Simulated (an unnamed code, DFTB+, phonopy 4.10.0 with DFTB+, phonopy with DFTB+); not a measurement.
# BeS (F-43m): cheap methods against DFT phonons, part 2 of 2

Aim: how near do cheap force models come to DFT for the phonons of BeS (F-43m)?

unnamed code; DFT LDA, scalar-relativistic, plane waves, PAW (first level; the others are named where they enter).

So far, highest frequency (cm⁻¹): step 5 (reference phonons by linear response, LDA) 676; step 7 (from forces to phonons, DFTB+ GFN1-xTB) 792.

The database entry behind the starting cell differs from later determinations by our own check (0.1 to 0.3 % short, probably kX units), so it need not match the best structure at ambient conditions.

### Step 11. Force constants by phonopy, DFTB+ GFN1-xTB (own cell)

Contents of phonons.py:

```python
import numpy as np
import phonopy

ph = phonopy.load('phonopy_disp.yaml', produce_fc=False, is_nac=False)
f = np.load('forces.npy')
ph.forces = f - f.mean(axis=1, keepdims=True)
ph.produce_force_constants()
ph.symmetrize_force_constants()
ph.run_mesh([3, 3, 3], is_gamma_center=True)
m = ph.get_mesh_dict()
for q, w, x in zip(m['qpoints'], m['weights'], m['frequencies']):
    print('q', np.round(q, 4), 'weight', w, 'THz', np.round(x, 3))
ph.run_mesh([15, 15, 15], is_gamma_center=True)
ph.run_thermal_properties(temperatures=[100, 300], cutoff_frequency=0.05)
for t, F, S, C in zip(*ph.thermal_properties.thermal_properties):
    print(f'T {t:.0f} K  F {F:.3f} kJ/mol  S {S:.3f} J/K/mol  Cv {C:.3f} J/K/mol')
```

Started as:

```
$ python phonons.py
```

Worked out from the results:

| Quantity | Value |
| --- | --- |
| mean frequency | 514.3 cm⁻¹ |
| Debye temperature (second moment) | 1029 K |
| logarithmic mean frequency | 467.5 cm⁻¹ |
| highest optical zone-centre mode (no LO-TO term) | 671.2 cm⁻¹ |
| lowest optical zone-centre mode | 671.2 cm⁻¹ |
| lowest mode on the q mesh (acoustic ones at the zone centre apart) | 232.7 cm⁻¹ |
| zero-point energy per atom | 95.63 meV |
| heat capacity at 300 K | 15.40 J/(mol atoms K) |
| vibrational entropy at 300 K | 10.70 J/(mol atoms K) |

No LO-TO term; unit eigenvectors of the mass-weighted matrix. The modes at Γ (shares of kinetic energy by element, %):

| mode | frequency (cm⁻¹) | symmetry | Be % | S % |
| --- | --- | --- | --- | --- |
| 1 | 0.0 | T2 | 22 | 78 |
| 2 | 0.0 | T2 | 22 | 78 |
| 3 | 0.0 | T2 | 22 | 78 |
| 4 | 671.2 | T2 | 78 | 22 |
| 5 | 671.2 | T2 | 78 | 22 |
| 6 | 671.2 | T2 | 78 | 22 |

Frequencies (cm⁻¹) at each irreducible wavevector; negative means imaginary. Frequencies by wavevector:

| q (fractions) | star | mode 1 | mode 2 | mode 3 | mode 4 | mode 5 | mode 6 |
| --- | --- | --- | --- | --- | --- | --- | --- |
| 0 0 0 | 1 | 0 | 0 | 0 | 671.2 | 671.2 | 671.2 |
| 0.3333 0 0 | 8 | 232.7 | 232.7 | 390.6 | 722.9 | 722.9 | 762.9 |
| 0.3333 0.3333 0 | 6 | 271 | 271 | 389.6 | 661.3 | 661.3 | 763.8 |
| -0.3333 0.3333 0 | 12 | 294.7 | 379.7 | 387.9 | 678.1 | 719.2 | 730.9 |

Phonopy, no LO-TO term. The phonon branches at the labelled points (cm⁻¹):

| point | branch 1 | branch 2 | branch 3 | branch 4 | branch 5 | branch 6 |
| --- | --- | --- | --- | --- | --- | --- |
| Γ | 0 | 0 | 0 | 671 | 671 | 671 |
| halfway | 232 | 232 | 343 | 665 | 665 | 771 |
| X | 295 | 295 | 422 | 659 | 659 | 713 |
| halfway | 297 | 322 | 416 | 668 | 671 | 708 |
| U | 298 | 368 | 399 | 685 | 699 | 706 |
| jump to K | 298 | 368 | 399 | 685 | 699 | 706 |
| halfway | 236 | 266 | 347 | 667 | 730 | 759 |
| Γ | 0 | 0 | 0 | 671 | 671 | 671 |
| halfway | 199 | 199 | 332 | 705 | 705 | 731 |
| L | 256 | 256 | 433 | 741 | 741 | 795 |
| halfway | 290 | 328 | 413 | 704 | 722 | 752 |
| W | 336 | 370 | 384 | 662 | 690 | 728 |
| halfway | 315 | 328 | 410 | 659 | 694 | 702 |
| X | 295 | 295 | 422 | 659 | 659 | 713 |

The phonon density of states has structure finer than the step of the table below, so its rows give means over 25 cm⁻¹, whole bins alone (the curve runs from -10 to 828 cm⁻¹). Peaks (cm⁻¹: height): Be 669.7: 0.0304, 727.7: 0.0281, 764.5: 0.0191; S 295.6: 0.0205, 401.0: 0.0221, 669.7: 0.00391.

Phonopy on the run's constants, 21x21x21 mesh, Gaussian sigma 6.0 cm-1. The phonon density of states by wavenumber; means over each step; values in 1/cm⁻¹/cell:

| wavenumber (cm⁻¹) | Be | S |
| --- | --- | --- |
| 25 | 1.1e-6 | 6.5e-6 |
| 50 | 2.5e-5 | 9.1e-5 |
| 75 | 6.4e-5 | 2.4e-4 |
| 100 | 8.2e-5 | 3.2e-4 |
| 125 | 1.6e-4 | 6.3e-4 |
| 150 | 2.5e-4 | 0.00109 |
| 175 | 3.5e-4 | 0.00167 |
| 200 | 5.0e-4 | 0.00260 |
| 225 | 7.5e-4 | 0.00442 |
| 250 | 0.00131 | 0.00923 |
| 275 | 0.00193 | 0.0156 |
| 300 | 0.00199 | 0.0181 |
| 325 | 9.9e-4 | 0.0114 |
| 350 | 6.1e-4 | 0.00964 |
| 375 | 4.2e-4 | 0.00972 |
| 400 | 3.8e-4 | 0.0190 |
| 425 | 5.1e-5 | 0.00627 |
| 450 | 8.0e-8 | 1.1e-4 |
| 475 | 0 | 0 |
| 500 | 0 | 0 |
| 525 | 0 | 0 |
| 550 | 0 | 0 |
| 575 | 0 | 0 |
| 600 | 0 | 0 |
| 625 | 0 | 0 |
| 650 | 0.00511 | 6.2e-4 |
| 675 | 0.0262 | 0.00324 |
| 700 | 0.0234 | 0.00235 |
| 725 | 0.0264 | 0.00234 |
| 750 | 0.0163 | 8.9e-4 |
| 775 | 0.0120 | 4.1e-4 |
| 800 | 6.5e-4 | 4.4e-6 |

Harmonic thermodynamic functions per atom, summed over the density of states scaled to three modes an atom; melting is ignored. Thermodynamic functions:

| T (K) | F_vib (meV/atom) | S (J/mol-atom/K) | C_V (J/mol-atom/K) |
| --- | --- | --- | --- |
| 0 | 95.63 | 0 | 0 |
| 50 | 95.62 | 0.092 | 0.354 |
| 100 | 95.38 | 1.074 | 3.182 |
| 200 | 92.13 | 5.499 | 10.22 |
| 300 | 83.74 | 10.7 | 15.4 |
| 400 | 70.07 | 15.6 | 18.58 |
| 500 | 51.58 | 19.97 | 20.5 |
| 600 | 28.85 | 23.82 | 21.7 |
| 700 | 2.36 | 27.23 | 22.48 |
| 800 | -27.47 | 30.27 | 23.02 |
| 900 | -60.28 | 33 | 23.4 |
| 1000 | -95.79 | 35.48 | 23.68 |

The highest mode goes from 676 cm⁻¹ in the first level to 795 cm⁻¹, in a cell 1.0 % larger.

### Step 12. The two compared: unnamed-code LDA and DFTB+ GFN1-xTB (own cell)

Modes are paired by rank here, not by symmetry.

Numbers from this step:

```
root-mean-square difference : 100.2 cm⁻¹
largest difference          : 160.3 cm⁻¹
```

The 12 of 21 modes that differ most. Frequencies side by side:

| q (reciprocal lattice) | mode | unnamed-code LDA (cm⁻¹) | DFTB+ GFN1-xTB (own cell) (cm⁻¹) |
| --- | --- | --- | --- |
| 0 0 0.3333 | 1 | 146.4 | 232.7 |
| 0 0 0.3333 | 2 | 146.4 | 232.7 |
| 0 0 0.3333 | 4 | 577 | 722.9 |
| 0 0 0.3333 | 5 | 577 | 722.9 |
| 0 0 0.3333 | 6 | 645.6 | 762.9 |
| 0 0.3333 0.3333 | 4 | 550.2 | 661.3 |
| 0 0.3333 0.3333 | 5 | 550.2 | 661.3 |
| 0 0.3333 0.3333 | 6 | 675.6 | 763.8 |
| 0 0.3333 -0.3333 | 1 | 210.8 | 294.7 |
| 0 0.3333 -0.3333 | 4 | 553 | 678.1 |
| 0 0.3333 -0.3333 | 5 | 558.9 | 719.2 |
| 0 0.3333 -0.3333 | 6 | 611.9 | 730.9 |

Differences on the mesh leave out the acoustic modes at Γ and count each listed wavevector once.

The largest difference on the solved modes is 160.3 cm⁻¹, 24 % of the first level's highest frequency, between 559 and 719 cm⁻¹ as paired by rank.

### Step 13. Forces on displaced supercells, DFTB+ GFN2-xTB

Extended tight binding keeps a minimal basis and fitted matrix elements, to save cost against DFT; its parameters were fitted to molecules.

This step: GFN2-xTB tight binding, periodic (DFTB+ 25.1).

Contents of forces.py:

```python
import os
import numpy as np
from ase.io import read, write
from ase.units import Rydberg
from ase.calculators.dftb import Dftb
from glob import glob

def calculator(label):
    return Dftb(label=label, directory=label, kpts={'size': (3, 3, 3), 'gamma': True}, Hamiltonian_='xTB', Hamiltonian_Method='GFN2-xTB', Hamiltonian_SCCTolerance=1e-8, Hamiltonian_MaxSCCIterations=200, Hamiltonian_Filling='Fermi { Temperature [K] = 300 }', Hamiltonian_Mixer='Broyden { MixingParameter = 0.1 }')

forces = []
for name in sorted(glob('POSCAR-*')):
    atoms = read(name, format='vasp')
    atoms.calc = calculator(name.replace('POSCAR', 'disp'))
    forces.append(atoms.get_forces())
    print(name, 'energy', round(atoms.get_potential_energy(), 6), 'eV  largest force', round(float(abs(forces[-1]).max()), 5), 'eV/A', flush=True)
np.save('forces.npy', np.array(forces))
```

Contents of POSCAR:

```
Be S 
 1.0000000000000000
    -2.3982014681999999    0.0000000000000000    2.3982014681999999
     0.0000000000000000    2.3982014681999999    2.3982014681999999
    -2.3982014681999999    2.3982014681999999    0.0000000000000000
 Be  S  
   1   1
Direct
 -0.0000000000000000  0.0000000000000000 -0.0000000000000000
  0.2500000000000000  0.2500000000000000  0.2500000000000000
```

Contents of displace.py:

```python
import phonopy
from phonopy.interface.calculator import read_crystal_structure, write_supercells_with_displacements
cell, info = read_crystal_structure('POSCAR', interface_mode='vasp')
ph = phonopy.Phonopy(cell, supercell_matrix=[3, 3, 3], primitive_matrix='P')
ph.generate_displacements(distance=0.01)
write_supercells_with_displacements('vasp', ph.supercell, ph.supercells_with_displacements)
ph.save('phonopy_disp.yaml')
print(len(ph.supercells_with_displacements), 'displaced supercells of', len(ph.supercell), 'atoms')
```

Started as:

```
$ python displace.py
$ OMP_NUM_THREADS=2 python forces.py
```

Hardware: 2 threads of AMD EPYC 9R45, shared host.

The largest force components lie between 0.097 and 0.12 eV/Å.

### Step 14. From forces to phonons, DFTB+ GFN2-xTB

phonons.py is that of step 11.

Started as:

```
$ python phonons.py
```

Numbers from this step:

```yaml
mean_frequency: 503.2 cm⁻¹
debye_temperature_second_moment: 984 K
logarithmic_mean_frequency: 472.3 cm⁻¹
highest_optical_zone_centre_mode_no_lo_to_term: 648.2 cm⁻¹
lowest_optical_zone_centre_mode: 648.2 cm⁻¹
lowest_mode_on_the_q_mesh_acoustic_ones_at_the_zone_centre_apart: 262.6 cm⁻¹
zero_point_energy_per_atom: 93.59 meV
heat_capacity_at_300_k: 15.67 J/(mol atoms K)
vibrational_entropy_at_300_k: 10.11 J/(mol atoms K)
```

No LO-TO term; unit eigenvectors of the mass-weighted matrix. The modes at Γ (shares of kinetic energy by element, %):

| mode | frequency (cm⁻¹) | symmetry | Be % | S % |
| --- | --- | --- | --- | --- |
| 1 | 0.0 | T2 | 22 | 78 |
| 2 | 0.0 | T2 | 22 | 78 |
| 3 | 0.0 | T2 | 22 | 78 |
| 4 | 648.2 | T2 | 78 | 22 |
| 5 | 648.2 | T2 | 78 | 22 |
| 6 | 648.2 | T2 | 78 | 22 |

Frequencies (cm⁻¹) at each irreducible wavevector; negative means imaginary. Frequencies by wavevector:

| q (fractions) | star | mode 1 | mode 2 | mode 3 | mode 4 | mode 5 | mode 6 |
| --- | --- | --- | --- | --- | --- | --- | --- |
| 0 0 0 | 1 | 0 | 0 | 0 | 648.2 | 648.2 | 648.2 |
| 0.3333 0 0 | 8 | 262.6 | 262.6 | 426.3 | 668.3 | 668.3 | 714.3 |
| 0.3333 0.3333 0 | 6 | 286.8 | 286.8 | 430.4 | 613.7 | 613.7 | 712.4 |
| -0.3333 0.3333 0 | 12 | 329.8 | 392.7 | 422.6 | 633.3 | 657.1 | 676.1 |

The top of the spectrum, reached at another wavevector, goes from 676 cm⁻¹ in the first level to 750 cm⁻¹ in the same cell, which was relaxed with LDA and not with GFN2-xTB.

### Step 15. Side by side: unnamed-code LDA and DFTB+ GFN2-xTB

Worked out from the results:

| Item | Value |
| --- | --- |
| root-mean-square difference | 85.25 cm⁻¹ |
| largest difference | 119.0 cm⁻¹ |

The 12 of 21 modes that differ most. Frequencies side by side:

| q (reciprocal lattice) | mode | unnamed-code LDA (cm⁻¹) | DFTB+ GFN2-xTB (cm⁻¹) |
| --- | --- | --- | --- |
| 0 0 0.3333 | 1 | 146.4 | 262.6 |
| 0 0 0.3333 | 2 | 146.4 | 262.6 |
| 0 0 0.3333 | 3 | 319.9 | 426.3 |
| 0 0 0.3333 | 4 | 577 | 668.3 |
| 0 0 0.3333 | 5 | 577 | 668.3 |
| 0 0.3333 0.3333 | 1 | 205.5 | 286.8 |
| 0 0.3333 0.3333 | 2 | 205.5 | 286.8 |
| 0 0.3333 0.3333 | 3 | 324.2 | 430.4 |
| 0 0.3333 -0.3333 | 1 | 210.8 | 329.8 |
| 0 0.3333 -0.3333 | 2 | 302.2 | 392.7 |
| 0 0.3333 -0.3333 | 3 | 337.4 | 422.6 |
| 0 0.3333 -0.3333 | 5 | 558.9 | 657.1 |

Differences on the mesh leave out the acoustic modes at Γ and count each listed wavevector once.

The largest difference on the solved modes is 119.0 cm⁻¹, 18 % of the first level's highest frequency, between 211 and 330 cm⁻¹ as paired by rank.

### Step 16. Displaced cells, DFTB+ IPEA1-xTB

This step: IPEA1-xTB tight binding, periodic (DFTB+ 25.1).

Changes to forces.py since step 13:

```diff
@@ -8,3 +8,3 @@
 def calculator(label):
-    return Dftb(label=label, directory=label, kpts={'size': (3, 3, 3), 'gamma': True}, Hamiltonian_='xTB', Hamiltonian_Method='GFN2-xTB', Hamiltonian_SCCTolerance=1e-8, Hamiltonian_MaxSCCIterations=200, Hamiltonian_Filling='Fermi { Temperature [K] = 300 }', Hamiltonian_Mixer='Broyden { MixingParameter = 0.1 }')
+    return Dftb(label=label, directory=label, kpts={'size': (3, 3, 3), 'gamma': True}, Hamiltonian_='xTB', Hamiltonian_Method='IPEA1-xTB', Hamiltonian_SCCTolerance=1e-8, Hamiltonian_MaxSCCIterations=200, Hamiltonian_Filling='Fermi { Temperature [K] = 300 }', Hamiltonian_Mixer='Broyden { MixingParameter = 0.1 }')
```

POSCAR is that of step 13.

displace.py is that of step 13.

Started as:

```
$ python displace.py
$ OMP_NUM_THREADS=2 python forces.py
```

The largest force components lie between 0.15 and 0.16 eV/Å.

### Step 17. Force constants by phonopy, DFTB+ IPEA1-xTB

phonons.py is that of step 14.

Started as:

```
$ python phonons.py
```

Numbers from this step:

| Quantity | Value |
| --- | --- |
| mean frequency | 603.1 cm⁻¹ |
| Debye temperature (second moment) | 1205 K |
| logarithmic mean frequency | 550.1 cm⁻¹ |
| highest optical zone-centre mode (no LO-TO term) | 847.1 cm⁻¹ |
| lowest optical zone-centre mode | 847.1 cm⁻¹ |
| lowest mode on the q mesh (acoustic ones at the zone centre apart) | 278.8 cm⁻¹ |
| zero-point energy per atom | 112.2 meV |
| heat capacity at 300 K | 13.39 J/(mol atoms K) |
| vibrational entropy at 300 K | 8.308 J/(mol atoms K) |

No LO-TO term; unit eigenvectors of the mass-weighted matrix. The modes at Γ (shares of kinetic energy by element, %):

| mode | frequency (cm⁻¹) | symmetry | Be % | S % |
| --- | --- | --- | --- | --- |
| 1 | 0.0 | T2 | 22 | 78 |
| 2 | 0.0 | T2 | 22 | 78 |
| 3 | 0.0 | T2 | 22 | 78 |
| 4 | 847.1 | T2 | 78 | 22 |
| 5 | 847.1 | T2 | 78 | 22 |
| 6 | 847.1 | T2 | 78 | 22 |

Frequencies (cm⁻¹) at each irreducible wavevector; negative means imaginary. Frequencies by wavevector:

| q (fractions) | star | mode 1 | mode 2 | mode 3 | mode 4 | mode 5 | mode 6 |
| --- | --- | --- | --- | --- | --- | --- | --- |
| 0 0 0 | 1 | 0 | 0 | 0 | 847.1 | 847.1 | 847.1 |
| 0.3333 0 0 | 8 | 278.8 | 278.8 | 457.7 | 849.4 | 868.1 | 868.1 |
| 0.3333 0.3333 0 | 6 | 310.4 | 310.4 | 459.6 | 802.7 | 802.7 | 853.2 |
| -0.3333 0.3333 0 | 12 | 350.5 | 433.5 | 450.4 | 796.4 | 833.4 | 847.4 |

The top of the spectrum, reached at another wavevector, goes from 676 cm⁻¹ in the first level to 883 cm⁻¹ in the same cell, which was relaxed with LDA and not with IPEA1-xTB.

### Step 18. Side by side: unnamed-code LDA and DFTB+ IPEA1-xTB

Numbers from this step:

* root-mean-square difference: 206.5 cm⁻¹
* largest difference: 291.0 cm⁻¹

The 12 of 21 modes that differ most. Frequencies side by side:

| q (reciprocal lattice) | mode | unnamed-code LDA (cm⁻¹) | DFTB+ IPEA1-xTB (cm⁻¹) |
| --- | --- | --- | --- |
| 0 0 0 | 4 | 592.9 | 847.1 |
| 0 0 0 | 5 | 592.9 | 847.1 |
| 0 0 0 | 6 | 592.9 | 847.1 |
| 0 0 0.3333 | 4 | 577 | 849.4 |
| 0 0 0.3333 | 5 | 577 | 868.1 |
| 0 0 0.3333 | 6 | 645.6 | 868.1 |
| 0 0.3333 0.3333 | 4 | 550.2 | 802.7 |
| 0 0.3333 0.3333 | 5 | 550.2 | 802.7 |
| 0 0.3333 0.3333 | 6 | 675.6 | 853.2 |
| 0 0.3333 -0.3333 | 4 | 553 | 796.4 |
| 0 0.3333 -0.3333 | 5 | 558.9 | 833.4 |
| 0 0.3333 -0.3333 | 6 | 611.9 | 847.4 |

Differences on the mesh leave out the acoustic modes at Γ and count each listed wavevector once.

The largest difference on the solved modes is 291.0 cm⁻¹, 43 % of the first level's highest frequency, between 577 and 868 cm⁻¹ as paired by rank.

### Step 19. The ladder

Results are set side by side.

The reference's highest value is that of its solved modes. Ladder, by row:

| level | volume (Å³/atom) | highest (cm⁻¹) | mean of the real modes (cm⁻¹) | deepest imaginary point, path included (cm⁻¹; 0: none) | zero-point energy (eV/cell) | CPU time (s) |
| --- | --- | --- | --- | --- | --- | --- |
| unnamed-code LDA | 13.79 | 675.6 | 416 | 0 | 0.1547 | 23.1 |
| DFTB+ GFN1-xTB | 13.79 | 791.6 | 520.4 | 0 | 0.1936 | – |
| DFTB+ GFN1-xTB (own cell) | 13.93 | 794.6 | 514.3 | 0 | 0.1913 | – |
| DFTB+ GFN2-xTB | 13.79 | 750.4 | 503.2 | 0 | 0.1872 | – |
| DFTB+ IPEA1-xTB | 13.79 | 883 | 603.1 | 0 | 0.2243 | – |

The highest mode spans 675.6 to 883.0 cm⁻¹ over the rows.

### Step 20. Summary of results

| Quantity | Value |
| --- | --- |
| space group after relaxation | F-43m |
| volume per atom | 13.8 Å³ |
| gap on the k-mesh | 2.82 eV |
| highest optical zone-centre mode (no LO-TO term) (first level) | 592.9 cm⁻¹ |
| lowest mode on the q mesh (acoustic ones at the zone centre apart) (first level) | 146.4 cm⁻¹ |
| zero-point energy per atom (first level) | 77.4 meV |
| heat capacity at 300 K (first level) | 17.7 J/(mol atoms K) |
| highest frequency, unnamed-code LDA | 675.6 cm⁻¹ |
| highest frequency, DFTB+ GFN1-xTB | 791.6 cm⁻¹ |
| highest frequency, DFTB+ GFN1-xTB (own cell) | 794.6 cm⁻¹ |
| highest frequency, DFTB+ GFN2-xTB | 750.4 cm⁻¹ |
| highest frequency, DFTB+ IPEA1-xTB | 883 cm⁻¹ |

**Reading.** In the first level's cell, DFTB+ GFN2-xTB misses unnamed-code LDA by 13 %, and DFTB+ IPEA1-xTB, the farthest, misses it by 31 % of its highest frequency (root mean square). Each in its own relaxed cell, DFTB+ GFN1-xTB misses unnamed-code LDA by 15 % of its highest frequency (root mean square). With unnamed-code LDA, BeS is stable on the wavevectors solved, and its spectrum reaches 676 cm⁻¹. Where modes are paired by rank, a crossing of modes can hide larger changes than these shares show. No LO-TO term was added to the displaced-cell results, so polar modes near Γ lack their splitting. Fitted and semiempirical models are trusted only near the systems that they were fitted to. These are harmonic frequencies at zero temperature: anharmonic shifts and linewidths and thermal expansion are left out.

[Host names and launcher messages were left out of these logs when they were recorded.]

[Logs are printed without paths, hosts, clocks, repeated set-up lines and the standing remarks that a program may print on its own settings, such as how far it seeks lower states.]

[Hosts, paths, dates, database ids (printed as entryN), source tags and the programs' standing remarks are cut or masked in the printed files.]
